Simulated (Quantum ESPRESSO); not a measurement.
# Carriers in PbSe (Clausthalite), part 4 of 5

Wanted: the gap, valleys, effective masses and constant-relaxation-time transport of PbSe (Clausthalite).

Quantum ESPRESSO 7.5; DFT PBE, scalar-relativistic, plane waves, PseudoDojo norm-conserving pseudopotentials, table sr-pbe-0.4.1-standard.

So far, gap on the ground-state mesh (eV): step 2 (a first look on a coarse mesh) 0.297; step 3 (k-mesh 10×10×10, smearing width 0.002 Ry, SCF threshold …) 0.296.

## (7) Curvature at the band edges

Central differences along 13 directions give the curvature at each extremum. Two step lengths are used, which the caption names.

Input file bands.in:

```
&control
  verbosity = 'high'
   calculation = 'bands'
   prefix = 'x'
   outdir = './tmp'
   pseudo_dir = './pseudo'
/
&system
  nbnd = 23
   ibrav = 0
   nat = 2
   ntyp = 2
   ecutwfc = 86.0
   occupations = 'smearing'
   smearing = 'gaussian'
   degauss = 0.002
/
&electrons
  diago_full_acc = .true.
  diago_thr_init = 1.0d-9
   conv_thr = 1.0d-12
   mixing_beta = 0.7
   electron_maxstep = 100
/
ATOMIC_SPECIES
 Pb    207.2000  Pb.upf
 Se     78.9710  Se.upf
CELL_PARAMETERS angstrom
     0.000000000    3.060650000    3.060650000
     3.060650000    0.000000000    3.060650000
     3.060650000    3.060650000    0.000000000
ATOMIC_POSITIONS crystal
 Pb     0.000000000   0.000000000   0.000000000
 Se     0.500000000   0.500000000   0.500000000
K_POINTS crystal
 159
   0.000000000  0.000000000 -0.500000000 1
   0.000000000  0.019484703 -0.480515297 1
   0.019484703  0.000000000 -0.480515297 1
   0.019484703  0.019484703 -0.500000000 1
   0.013777766  0.013777766 -0.472444469 1
  -0.013777766  0.013777766 -0.500000000 1
   0.013777766  0.027555531 -0.486222234 1
  -0.013777766  0.000000000 -0.486222234 1
      [... 151 more points cut here ...]
```

Started as:

```console
OMP_NUM_THREADS=1 mpirun -n 4 pw.x -nk 4 -in bands.in > bands.out
```

Output:

```text
[banner, memory and clock lines left out]
Program PWSCF v.7.5

     Atomic positions and unit cell read from directory:
     ./tmp/x.save/

     Message from routine setup:
     using ibrav=0 with symmetry is DISCOURAGED, use correct ibrav instead

     G-vector sticks info

     bravais-lattice index     =            0
     lattice parameter (alat)  =       8.1795  a.u.
     unit-cell volume          =     386.9614 (a.u.)^3
     number of atoms/cell      =            2
     number of atomic types    =            2
     number of electrons       =        30.00
     number of Kohn-Sham states=           23
     kinetic-energy cutoff     =      86.0000  Ry
     charge density cutoff     =     344.0000  Ry
     Exchange-correlation= PBE
                           (   1   4   3   4   0   0   0)

     celldm(1)=   8.179515  celldm(2)=   0.000000  celldm(3)=   0.000000
     celldm(4)=   0.000000  celldm(5)=   0.000000  celldm(6)=   0.000000

     crystal axes: (cart. coord. in units of alat)
               a(1) = (   0.000000   0.707107   0.707107 )
               a(2) = (   0.707107   0.000000   0.707107 )
               a(3) = (   0.707107   0.707107   0.000000 )

     reciprocal axes: (cart. coord. in units 2 pi/alat)
               b(1) = ( -0.707107  0.707107  0.707107 )
               b(2) = (  0.707107 -0.707107  0.707107 )
               b(3) = (  0.707107  0.707107 -0.707107 )

     PseudoPot. # 1 for Pb read from file:
     ./pseudo/Pb.upf
     Pseudo is Norm-conserving + core correction, Zval = 14.0
     Using radial grid of 1678 points,  6 beta functions with:
                l(1) =   0
                l(2) =   0
                l(3) =   1
                l(4) =   1
                l(5) =   2
                l(6) =   2

     PseudoPot. # 2 for Se read from file:
     ./pseudo/Se.upf
     Pseudo is Norm-conserving + core correction, Zval = 16.0
     Using radial grid of 1214 points,  6 beta functions with:
                l(1) =   0
                l(2) =   0
                l(3) =   1
                l(4) =   1
                l(5) =   2
                l(6) =   2

     atomic species   valence    mass     pseudopotential
     Pb               14.00   207.20000     Pb( 1.00)
     Se               16.00    78.97100     Se( 1.00)

     48 Sym. Ops., with inversion, found

   Cartesian axes

     site n.     atom                  positions (alat units)
         1        Pb     tau(   1) = (   0.0000000   0.0000000   0.0000000  )
         2        Se     tau(   2) = (   0.7071068   0.7071068   0.7071068  )

   Crystallographic axes

     site n.     atom                  positions (cryst. coord.)
         1        Pb     tau(   1) = (  0.0000000  0.0000000  0.0000000  )
         2        Se     tau(   2) = (  0.5000000  0.5000000  0.5000000  )

     number of k points=   159  Gaussian smearing, width (Ry)=  0.0020
                       cart. coord. in units 2pi/alat
        k(    1) = (  -0.3535534  -0.3535534   0.3535534), wk =   0.0125786
        k(    2) = (  -0.3259979  -0.3535534   0.3535534), wk =   0.0125786
        k(    3) = (  -0.3535534  -0.3259979   0.3535534), wk =   0.0125786
        k(    4) = (  -0.3535534  -0.3535534   0.3811089), wk =   0.0125786
        k(    5) = (  -0.3340687  -0.3340687   0.3535534), wk =   0.0125786
        k(    6) = (  -0.3340687  -0.3730381   0.3535534), wk =   0.0125786
        [...]

                       cryst. coord.
        k(    1) = (  -0.0000000  -0.0000000  -0.5000000), wk =   0.0125786
        k(    2) = (  -0.0000000   0.0194847  -0.4805153), wk =   0.0125786
        k(    3) = (   0.0194847  -0.0000000  -0.4805153), wk =   0.0125786
        k(    4) = (   0.0194847   0.0194847  -0.5000000), wk =   0.0125786
        k(    5) = (   0.0137778   0.0137778  -0.4724445), wk =   0.0125786
        k(    6) = (  -0.0137778   0.0137778  -0.5000000), wk =   0.0125786
        [...]

     Dense  grid:    41655 G-vectors     FFT dimensions: (  50,  50,  50)

     Dynamical RAM for                 wfc:       1.83 MB

     Dynamical RAM for     wfc (w. buffer):       1.83 MB

     Dynamical RAM for           str. fact:       1.27 MB

     Dynamical RAM for           local pot:       0.00 MB

     Dynamical RAM for          nlocal pot:       2.86 MB

     Dynamical RAM for                qrad:       2.98 MB

     Dynamical RAM for          rho,v,vnew:       4.77 MB

     Dynamical RAM for           G-vectors:       2.70 MB

     Dynamical RAM for          h,s,v(r/c):       0.10 MB

     Dynamical RAM for          <psi|beta>:       0.01 MB

     Dynamical RAM for                 psi:       3.66 MB

     Dynamical RAM for                hpsi:       3.66 MB

     Dynamical RAM for      wfcinit/wfcrot:       3.67 MB

     The potential is recalculated from file :
     ./tmp/x.save/charge-density

     Starting wfcs are   18 randomized atomic wfcs +    5 random wfcs

     Band Structure Calculation
     Davidson diagonalization with overlap

     Computing kpt #:     1  of    40 on this pool

     Computing kpt #:     2  of    40 on this pool

     Computing kpt #:     3  of    40 on this pool

     Computing kpt #:     4  of    40 on this pool

     Computing kpt #:     5  of    40 on this pool

     Computing kpt #:     6  of    40 on this pool

     Computing kpt #:     7  of    40 on this pool

     Computing kpt #:     8  of    40 on this pool

     Computing kpt #:     9  of    40 on this pool

     Computing kpt #:    10  of    40 on this pool

     Computing kpt #:    11  of    40 on this pool

     Computing kpt #:    12  of    40 on this pool

     Computing kpt #:    13  of    40 on this pool

     Computing kpt #:    14  of    40 on this pool

     Computing kpt #:    15  of    40 on this pool

     Computing kpt #:    16  of    40 on this pool

[...]
Computing kpt #:    33  of    40 on this pool

     Computing kpt #:    34  of    40 on this pool

     Computing kpt #:    35  of    40 on this pool

     Computing kpt #:    36  of    40 on this pool

     Computing kpt #:    37  of    40 on this pool

     Computing kpt #:    38  of    40 on this pool

     Computing kpt #:    39  of    40 on this pool

     Computing kpt #:    40  of    40 on this pool

     ethr =  1.00E-09,  avg # of iterations = 30.1

     End of band structure calculation

          k =-0.3536-0.3536 0.3536 (  5210 PWs)   bands (ev):

   -37.7806 -37.7806 -37.7782 -37.7782 -37.7782  -7.3499  -7.3499  -7.3271
    -7.2960  -7.2960  -3.0360   0.6892   8.0266   8.0266   9.4930   9.7889
    11.1917  11.1917  18.0509  19.7469  19.7832  19.7832  21.3521

          k =-0.3260-0.3536 0.3536 (  5201 PWs)   bands (ev):

   -37.7807 -37.7806 -37.7782 -37.7782 -37.7782  -7.3500  -7.3497  -7.3270
    -7.2962  -7.2961  -3.0368   0.6965   7.9822   8.0243   9.4433   9.8342
    11.1985  11.2567  18.0120  19.7055  19.7332  19.8133  21.3921

          k =-0.3536-0.3260 0.3536 (  5201 PWs)   bands (ev):

   -37.7807 -37.7806 -37.7782 -37.7782 -37.7782  -7.3500  -7.3497  -7.3270
    -7.2962  -7.2961  -3.0368   0.6965   7.9822   8.0243   9.4433   9.8342
    11.1985  11.2567  18.0120  19.7055  19.7332  19.8133  21.3921

          k =-0.3536-0.3536 0.3811 (  5201 PWs)   bands (ev):

   -37.7807 -37.7806 -37.7782 -37.7782 -37.7782  -7.3500  -7.3497  -7.3270
    -7.2962  -7.2961  -3.0368   0.6965   7.9822   8.0243   9.4433   9.8342
    11.1985  11.2567  18.0120  19.7055  19.7332  19.8133  21.3921

     [... levels at further points cut ...]
          k =-0.0302-0.3193 0.2557 (  5211 PWs)   bands (ev):

   -37.7807 -37.7807 -37.7783 -37.7782 -37.7782  -7.3523  -7.3373  -7.3259
    -7.3118  -7.3054  -3.3470   1.5503   6.4800   7.9987   8.9515  10.7591
    11.7315  13.7152  16.4207  17.5402  19.2341  19.8253  21.0241

     XML data file, pseudopotentials, collected wavefunctions
```

The job ended after 38 s (4 MPI ranks of AMD EPYC 7R43, shared host; peak memory 0.08 GiB; 2.5 min of CPU time).

Numbers from this step:

```
gap                             : 0.2959 eV
least direct gap at the extrema : 0.2959 eV
```

Principal masses from central differences at 0.008 and 0.03 1/Å; none where several bands meet, where no mass tensor could be fitted or where the gap at the point is too small for a parabola; 0.04 and 0.08 1/Å away from Γ, extrapolated to zero step, since the plane-wave count jumps with k; further search points (duplicates, points on the flank of a listed extremum, points without a mass tensor) are left out. Band extrema:

```
      band  point  k1  k2   k3  valleys in the zone  degeneracy  E - E_VBM (eV)  direct gap there (eV)  m1 (m_e)  m2 (m_e)  m3 (m_e)  DOS mass of one valley (m_e)  conductivity mass (m_e)  non-parabolicity (1/eV)
conduction      L   0   0  0.5                    4           1          0.2959                 0.2959     0.116     0.122     0.122                          0.12                     0.12                      1.3
   valence      L   0   0  0.5                    4           1               0                 0.2959       0.1       0.1     0.134                         0.111                     0.11                      1.4
```

Cartesian directions of the cell. Directional masses, by row:

```
      band  point  branch from the edge  offset from the edge (eV)  m along 100 (m_e)  m along 010 (m_e)  m along 001 (m_e)  m along 110 (m_e)  m along 101 (m_e)  m along 011 (m_e)  m along 111 (m_e)
conduction      L                     1                          0              0.125              0.125              0.125              0.118              0.121              0.121               0.12
   valence      L                     1                          0              0.113              0.113              0.113               0.12             0.0994             0.0994              0.102
```

The band alignment (eV, zero at the valence-band maximum):

```
                 energy (eV)
   conduction L         0.30
      valence L         0.00
valence general        -0.39
```

The refined gap is 0.296 eV, within a few meV of the value on the ground-state mesh. Spin–orbit coupling is left out, and with these heavy atoms it can move the edges and change the masses.

(Continued in part 5 of 5.)

[Launcher and loader lines and one remark on files are left out of these logs.]

[Logs are printed without paths, hosts, clocks, repeated set-up lines and the standing remarks that a program may print on its own settings, such as how far it seeks lower states.]

[Hosts, paths, dates, database ids (printed as entryN), source tags and the programs' standing remarks are cut or masked in the printed files.]
